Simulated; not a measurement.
# F_N in AlN (F-43m), charge +1, part 2 of 2

Aim: the structure, spin and electronic states of F_N in AlN (F-43m) with charge +1. The model is a cell of 54 host atoms with 1 N taken out and 1 F put in.

Plane-wave PAW DFT, r2SCAN and PBEsol; relaxation and single points of a defect supercell at fixed charge in a uniform background.

So far: The structure; Relaxing the atoms, r2SCAN.

**3. Levels and charges at this geometry**

Level of this step: plane-wave PAW DFT, r2SCAN; single point of a charged defect supercell on the structure relaxed with r2SCAN; PAW set soft_1.

Defect states can disperse in a cell of this size, so the energy is taken again at a 2×2×2 shifted mesh, on the relaxed structure. This run also reports how far each state near the gap is spread, and the spin density at the nuclei.

The sampling is now a 2×2×2 shifted mesh.

Contents of qp1_M1.point/input.yaml:

```yaml
crystal:
  checkpoint: "../qp1_M1.relax.run"
  host: checkpoint
total_charge: 1
basis:
  ecutwfc: 500
  xc_grid: 2
hamiltonian:
  xc: r2scan
  pseudopotentials: { kind: paw, paw: { folder: soft_1 } }
kpoints:
  mp_grid: { grid: [2, 2, 2], shift: [0.5, 0.5, 0.5] }
magnetization:
  spin_polarized: true
  initial_magnetization: 1
  spin_locking: { lock_magnetization: hard }
scf:
  occupations: { method: fermi_dirac, width: 0.01 }
  max_iter: 80
output:
  forces: true
  eigenvalues: true
  charged_corrections:
    epsilon: 4.64
    static_epsilon: 8.51
    defect_position: [0.416667, 0.416667, 0.416667]
  eigenstates: { localisation: true }
  populations: true
  efg: {}
checkpoint:
  read: "../qp1_M1.relax.run"
  write: "../qp1_M1.point.run"
  compress: false
  write_wavefunctions: false
  write_every: 100000
```

On the command line:

```
> dft run input.yaml --threads 4 --pin off --max-ram 7536MiB --backend cpu --events-out ev --progress --plain --runs-dir out
```

Numbers of over 12 decimals in the logs are rounded to 6 here.

The log of the run:

```text
[...]
crystal.checkpoint: the structure is that of <dir>, a `relax` run, at its step 10: its result, under r2scan at a charge of 1 e; 54 atoms read, 0 with a starting moment; crystal.structure_sha256 for this input is
[...]
Crystal: 54 atoms, lattice volume = 563.102 Å³
Basis set: ecut = 500 eV, 14331 PW (Γ), exchange–correlation on 144×144×144 points (8 copies of the dense FFT grid, shifted against one another)
Bands: 163, of which v1, the nominal top of the filled ones, is band 109 counted from 1 (108 counted from 0)
Symmetry: 1 space group operations
[...]
k-points: 4 of 8 (time reversal used)
[...]
Stability of the state it starts from, as read at its close in the collinear treatment: not read, because the mixer in use, unlike msr1, does not test its closes by its own steps (another_mixer); its run was given moments
Starting moments: Σ|m| = 1 μB on 54 of 54 sites; this step starts from the density that it was given
[...]
SCF iter  10: F=-25497.788130 eV  HF=-25497.788130 eV  |F-HF|=1.73e-9  |Δ(HF+E_count)|=   8.82e-9  Δρ=8.60e-7 (↑8.60e-7 ↓8.51e-7)  dr2=1.19e-8  dr2_τ=1.52e-10  dr2_m=2.13e-10  M=1.000 μB ∫|m|=1.066 μB  ethr=2.25e-11  ⟨swp⟩=3.0  Hψ=2623  notcnv=0
SCF 1 converged in 10 iterations: F = -25497.788130 eV  dr2 = 1.19e-8
[...]
this state was not tested for a lower state beside it, because the mixer in use, unlike msr1, does not test its closes by its own steps (another_mixer; see scf.mixing.algorithm and scf.lower_state_search)
SCF converged after 10 iterations
Magnetization: 1.0000 μB (109.0000 up, 108.0000 down)
Absolute magnetization: 1.0709 μB (∫|ρ↑−ρ↓|, with the PAW one-centre terms)
[...]
Per-site moments (μB) at R_I (Å): [(0.000228168, 0.778867), (-0.000189329, 0.778164), (0.000635593, 0.778164), [... 51 left out ...]
Free energy (F): -25497.788130 eV
[...]
Internal energy: -25497.788130 eV  (E = F + TS)
E sigma→0 (E₀):  -25497.788130 eV
Fermi energy:    10.311886 (↑ 10.353484, ↓ 8.755882) eV
[...]
--- Forces (eV/Å), atoms counted from 1 ---
  atom   1  Al     0.03200005     0.03065265     0.04257987
  atom   2  N     -0.03617875    -0.03468143    -0.04784950
  [... 13 atoms left out ...]
  atom  16  N     -0.05968539    -0.02967250     0.00365889
  [... 9 atoms left out ...]
  atom  26  N     -0.01250519    -0.01231900     0.00934952
  atom  27  Al     0.09402927     0.08421970    -0.08770391
  atom  28  F     -0.01836072    -0.01462821    -0.06380046
  atom  29  Al    -0.03485825    -0.04408927    -0.02689278
  atom  30  N     -0.02829565    -0.02945541    -0.00432664
  [... 2 atoms left out ...]
  atom  33  Al     0.07080276     0.00574548     0.05785496
  [... 6 atoms left out ...]
  atom  40  N     -0.02636171    -0.06183952     0.00076629
  [... 3 atoms left out ...]
  atom  44  N     -0.02082468    -0.03994654    -0.05569383
  atom  45  Al     0.00771444     0.06849748     0.06999974
  [... 9 atoms left out ...]
  max |Σ_I F_I| component: 6.04e-3 eV/Å
--- PAW observables at the nuclei: V_zz in 10²¹ V/m², potentials from the cell's mean, atoms counted from 1 ---
  [... 30 lines on atoms farther from the defect left out ...]
  atom  16  N  V_zz =    +0.606283   η = 0.9830   by run symmetry: allowed
            electrostatic potential = -516.301646 V   contact ρ = 1411.084612 e/Å³   contact ρ_s (e/Å³): all electrons +0.036978, valence +0.042072
  [... 18 lines on atoms farther from the defect left out ...]
  atom  26  N  V_zz =    +0.947205   η = 0.5391   by run symmetry: allowed
[...]
atom  27  Al V_zz =    +5.236779   η = 0.2468   by run symmetry: allowed
[...]
atom  28  F  V_zz =    +8.047878   η = 0.1262   by run symmetry: allowed
[...]
atom  29  Al V_zz =    +5.288987   η = 0.2724   by run symmetry: allowed
[...]
atom  30  N  V_zz =    +0.913618   η = 0.5508   by run symmetry: allowed
[...]
atom  33  Al V_zz =    +6.144064   η = 0.1089   by run symmetry: allowed
[...]
atom  40  N  V_zz =    +0.611365   η = 0.9665   by run symmetry: allowed
[...]
atom  44  N  V_zz =    -0.610148   η = 0.9659   by run symmetry: allowed
[...]
atom  45  Al V_zz =    +6.146612   η = 0.1068   by run symmetry: allowed
[...]
--- Charged-cell corrections in eV (Makov–Payne, q = +1.000 e, ε = 4.640 of the electrons, 8.510 with the ions) ---
[...]
E_corr1          = +0.542727  (monopole, q²α_M/2εL)
  F Makov-Payne    = n/a  (the rows are of the electrons' constant alone; dft place-levels tells what screens the charge)
[...]
--- Band table (eV; the first three rows and the last of 8) ---
[...]
[... further k-points left out ...]
--- Löwdin populations: 54 sites ---
  site symbol       q [e]    m [muB]
     0     Al      1.8782     0.0012
     1      N      6.0339     0.0000
  [... 13 atoms left out ...]
    15      N      6.0341     0.0052
  [... 9 atoms left out ...]
    25      N      6.0237     0.0057
    26     Al      2.0122     0.2912
    27      F      7.4352     0.0497
    28     Al      2.0046     0.2819
    29      N      6.0237     0.0053
  [... 2 atoms left out ...]
    32     Al      1.8067     0.0222
  [... 6 atoms left out ...]
    39      N      6.0341     0.0052
  [... 3 atoms left out ...]
    43      N      6.0500     0.0058
    44     Al      1.8069     0.0224
  [... 9 atoms left out ...]
  spilling = 0.007897 (of n_electrons = 217.000000)
```

Elapsed: 89 s, on 4 threads of Arm Neoverse V2, shared host; peak memory 2.9 GiB; 5.7 min of CPU time.

The column dr2 measures how far the density is from self-consistency, as an energy; F and HF (Harris–Foulkes) agree once it is small.

Under r2SCAN at a 2×2×2 shifted mesh the largest force component on this structure is 0.10 eV/Å, so it isn't at rest in these settings.

From eigenstates.tsv, first k-point; energies on the run's zero. The participation number counts the atoms that a state is spread over, of 54; bands count from 0.

```
spin  band  energy (eV)  occupation  participation  largest share on  share
down   102        6.320        1.00           28.2                N8   0.07
down   103        6.336        1.00           30.0               N30   0.06
down   104        6.412        1.00           30.3               N50   0.05
down   105        6.416        1.00           30.2               N18   0.05
down   106        6.644        1.00           25.8               N52   0.06
down   107        6.661        1.00           24.8               N48   0.07
down   108       10.863        0.00           15.0               F28   0.14
down   109       11.726        0.00           46.2              Al33   0.04
down   110       11.828        0.00           47.2               Al3   0.04
down   111       11.872        0.00           45.6              Al29   0.05
down   112       12.242        0.00           41.9              Al29   0.07
  up   103        6.320        1.00           29.7               N30   0.06
  up   104        6.403        1.00           30.0               N50   0.05
  up   105        6.406        1.00           29.5               N18   0.05
  up   106        6.636        1.00           25.6               N52   0.06
  up   107        6.652        1.00           24.5               N48   0.07
  up   108        9.554        1.00            8.9              Al29   0.19
  up   109       11.642        0.00           46.8              Al33   0.04
  up   110       11.771        0.00           46.1              Al29   0.04
  up   111       11.808        0.00           47.4               Al3   0.04
  up   112       12.067        0.00           43.8              Al29   0.06
  up   113       12.381        0.00           44.1              Al29   0.06
```

Under r2SCAN at the first k-point of a 2×2×2 shifted mesh, the highest filled state is spin up, spread over 9 of 54 atoms, and the lowest empty one, 1.31 eV above it, is spin down, spread over 15 of 54 atoms.

Löwdin populations of the atoms near the centre, and their excess over far atoms of the same element, which can also hold differences between inequivalent host sites (the log counts sites from 0):

```csv
atom,distance from the centre (Å),electrons,excess
F28,0.55,7.435,-
Al29,2.03,2.005,0.125
Al27,2.04,2.012,0.132
Al45,2.10,1.807,-0.073
Al33,2.11,1.807,-0.073
N26,3.04,6.024,-0.015
N30,3.05,6.024,-0.015
N40,3.07,6.034,-0.005
```

The largest moments in the atoms' spheres: F28 0.05, N22 0.04, N10 0.04, N24 0.03, N12 0.03, Al27 0.03 μB.

Contact couplings A = (2/3) μ0 ge μB gN μN ρs / (2S h), for each element's most abundant magnetic isotope:

| atom | isotope | distance from the centre (Å) | contact spin density (e/Å³) | A (MHz) |
| --- | --- | --- | --- | --- |
| F28 | 19F | 0.55 | 2.97 | 1850.2 |
| Al27 | 27Al | 2.04 | 1.41 | 243.5 |
| Al29 | 27Al | 2.03 | 1.37 | 235.8 |
| N22 | 14N | 3.13 | 0.388 | 18.6 |
| N10 | 14N | 3.13 | 0.387 | 18.5 |
| N24 | 14N | 3.13 | 0.372 | 17.8 |
| N12 | 14N | 3.13 | 0.371 | 17.7 |
| Al21 | 27Al | 4.76 | 0.0928 | 16.0 |
| Al9 | 27Al | 4.76 | 0.0928 | 16.0 |
| Al19 | 27Al | 4.76 | 0.0905 | 15.6 |

**4. Single point, PBEsol**

PBEsol on the same structure is run to see how far the result rests on the functional, though not on the errors that semilocal functionals share.

Contents of qp1_M1.pbesol/input.yaml:

```yaml
crystal:
  checkpoint: "../qp1_M1.relax.run"
  host: checkpoint
total_charge: 1
basis:
  ecutwfc: 420
  xc_grid: 2
hamiltonian:
  xc: pbesol
  pseudopotentials: { kind: paw, paw: { folder: soft_1 }, xc_functional: pbe }
kpoints:
  mp_grid: { grid: [2, 2, 2], shift: [0.5, 0.5, 0.5] }
magnetization:
  spin_polarized: true
  initial_magnetization: 1
  spin_locking: { lock_magnetization: hard }
scf:
  occupations: { method: fermi_dirac, width: 0.01 }
  max_iter: 80
output:
  forces: true
  eigenvalues: true
  charged_corrections:
    epsilon: 4.64
    static_epsilon: 8.51
    defect_position: [0.416667, 0.416667, 0.416667]
checkpoint:
  write: "../qp1_M1.pbesol.run"
  compress: false
  write_wavefunctions: false
  write_every: 100000
```

The log of the run:

```text
[...]
Crystal: 54 atoms, lattice volume = 563.102 Å³
Basis set: ecut = 420 eV, 10969 PW (Γ), exchange–correlation on 128×128×128 points (8 copies of the dense FFT grid, shifted against one another)
Bands: 163, of which v1, the nominal top of the filled ones, is band 109 counted from 1 (108 counted from 0)
Symmetry: 1 space group operations
[...]
k-points: 4 of 8 (time reversal used)
[...]
Starting moments: Σ|m| = 1 μB on 54 of 54 sites
[...]
SCF iter   1: F=—  HF=-24942.339233 eV  |F-HF|=—  |Δ(HF+E_count)|=         —  Δρ=8.49e-2 (↑8.35e-2 ↓8.49e-2)  dr2=2.13e2  dr2_m=6.50e-3  M=1.000 μB ∫|m|=1.000 μB  β_m=0.30  ethr=3.10e-3  ⟨swp⟩=5.2  Hψ=5232  notcnv=0  defer=242
[...]
atom   1  Al     0.04906205     0.04763097     0.02945901
  atom   2  N     -0.05444985    -0.05290522    -0.03987803
  [... 13 atoms left out ...]
  atom  16  N     -0.03638571    -0.05040171    -0.06741450
  [... 9 atoms left out ...]
  atom  26  N     -0.01629126    -0.01647784     0.00602643
  atom  27  Al    -0.08018817    -0.08948329     0.09451175
  atom  28  F     -0.02243706    -0.01865604    -0.43023436
  atom  29  Al     0.14027384     0.13158847     0.14436877
  atom  30  N     -0.02086489    -0.02238027    -0.00200488
  [... 2 atoms left out ...]
  atom  33  Al     0.15864970    -0.08716503     0.05862470
  [... 6 atoms left out ...]
  atom  40  N     -0.04768618    -0.03799450    -0.07016445
  [... 3 atoms left out ...]
  atom  44  N     -0.05575266    -0.10905928    -0.01835316
  atom  45  Al    -0.08490439     0.15604835     0.06905593
  [... 9 atoms left out ...]
  max |Σ_I F_I| component: 6.46e-6 eV/Å
[...]
E_corr1          = +0.542727  (monopole, q²α_M/2εL)
[...]
--- Band table (eV; the first three rows and the last of 8) ---
[...]
[... further k-points left out ...]
[key lines of the parts left out:]
SCF converged after 12 iterations
Magnetization: 1.0000 μB (109.0000 up, 108.0000 down)
Free energy (F): -24886.901953 eV
Fermi energy:    9.980442 (↑ 10.077594, ↓ 8.518845) eV
```

It took 54 s on 4 threads; peak memory 2.1 GiB.

Under PBEsol at a 2×2×2 shifted mesh the largest force component on this structure is 0.43 eV/Å, so it isn't at rest in these settings. Filled and empty levels lie 0.45 eV apart.

The largest moments in the atoms' spheres: F28 0.05, Al27 0.03, Al29 0.03, N22 0.03, N10 0.03, N24 0.03 μB.

From the caveats of place-levels on the r2SCAN run of this state at a 2×2×2 shifted mesh, each cut to its opening words:

- charge +1 (1 μB): it parts from the run at its places by a charge that spreads by about 1.6 Å along one vector (1.3 Å or more is wide), by its potential at epsilon 4.64, taken [...]
- charge +1 (1 μB): its alignment with the host at atomic sites is doubtful: the mean over the far sites moves by -0.1058 eV from their farther parts to their nearer, more than [...]
- charge +1 (1 μB): flagged: stability check not made

**5. Results**

```yaml
charge: +1
total_moment: 1.00 μB, locked in the input
energy_gained_in_the_first_finished_relaxation_of_this_state_as_set_up: 3.10 eV, from the randomly displaced start
largest_displacement_from_the_ideal_sites_r2scan: 0.54 Å
neighbours_of_f28_r2scan: Al 1.84, Al 1.84, Al 2.39, Al 2.43, N 2.74, N 2.74, N 2.77, N 2.77 Å
move_of_f28_off_its_site: 0.54 Å
highest_filled_state_at_the_first_k_point: spin up, spread over 9 of 54 atoms
lowest_empty_state_at_the_first_k_point: 1.31 eV above it, spin down, spread over 15 of 54 atoms
largest_contact_hyperfine_coupling: 1850 MHz (19F, F28)
```

At charge +1 the cell relaxes by 3.10 eV from its start (a figure that depends in part on that start) in its first finished relaxation; after the last one (r2SCAN) atoms stand up to 0.54 Å from the ideal sites; at the first k-point the highest filled state is spread over 9 of 54 atoms and the lowest empty one lies 1.31 eV above it. place-levels (r2SCAN) holds charge +1 at 1 μB, and puts (+2/+1) at 3.21 eV and (+1/0) at 3.25 eV above the valence top, with a gap of 3.92 eV. The energy fell by 3.103 eV from the randomly displaced start; against the sites as typed, F28 ends farthest off, by 0.54 Å, once the mean shift is taken out. Under r2SCAN at a 2×2×2 shifted mesh the largest force component on this structure is 0.10 eV/Å, so it isn't at rest in these settings. Against a neutral run at the same places, place-levels reads the difference in charge as wide (1.64 Å where it is widest against the cell, wide from 1.31 Å); the carrier so read can be that of either run. Limits: r2SCAN makes the gap too small and tends to spread out bound carriers; force components of up to 0.10 eV/Å remain in a run at the final settings.

[Logs are printed without paths, hosts, clocks, repeated set-up lines and the standing remarks that a program may print on its own settings, such as how far it seeks lower states.]

[Hosts, paths, dates, database ids (printed as entryN), source tags and the programs' standing remarks are cut or masked in the printed files.]

[A defect's name tells the site on which it was built; relaxed atoms can leave that site.]

[For some hosts the program warned that the k-mesh of the response run may be too coarse for force constants and the static dielectric constant; such warnings are not shown here.]
